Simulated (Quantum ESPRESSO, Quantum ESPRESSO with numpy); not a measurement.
# Calculated records

```json
{"subject": "KI: band edges, effective masses and transport", "lattice_ang": [[0.0, 3.5328, 3.5328], [3.5328, 0.0, 3.5328], [3.5328, 3.5328, 0.0]], "atoms": [["K", 0.0, 0.0, 0.0], ["I", 0.5, 0.5, 0.5]], "method": "DFT LDA, scalar-relativistic, plane waves, PseudoDojo norm-conserving pseudopotentials", "program": "Quantum ESPRESSO 7.5 and Quantum ESPRESSO with numpy post-processing", "settings_of_one_run": "cutoff 72 Ry, 6×6×6 k-mesh, fixed occupations, 16 bands", "cost": "4 runs, 47 s in all on 8 MPI ranks of Intel Xeon 6975P-C (Granite Rapids), shared host (the runs of this entry)", "notes": "The valence top is 3-fold degenerate, so holes have several branches whose masses depend on direction. Spin–orbit coupling, left out here, would split a branch off, which lowers the hole density of states and the p-type Seebeck coefficient. Semilocal functionals usually give gaps that are too small, and light masses that are too light along with them. Spin–orbit coupling is left out, which can shift and split bands of the heavier elements.", "results": {"gap": "3.603 eV, direct", "valence_band_maximum": "Γ", "conduction_band_minimum": "Γ", "electron_masses_m": "0.312, 0.312, 0.312", "hole_masses_along_100_from_the_top_branch_down_m": "2.5, 2.5, 0.431", "hole_masses_along_111_from_the_top_branch_down_m": "2.35, 2.35, 0.44", "seebeck_coefficient_at_300_k_n_type_1e19_cm_minus3_x_y_z": "-163, -163, -163 µV/K", "seebeck_coefficient_at_300_k_p_type_1e19_cm_minus3_x_y_z": "478, 478, 478 µV/K"}}
```

[Launcher and loader lines and one remark on files are left out of these logs.]

[Logs are printed without paths, hosts, clocks, repeated set-up lines and the standing remarks that a program may print on its own settings, such as how far it seeks lower states.]

[Hosts, paths, dates, database ids (printed as entryN), source tags and the programs' standing remarks are cut or masked in the printed files.]
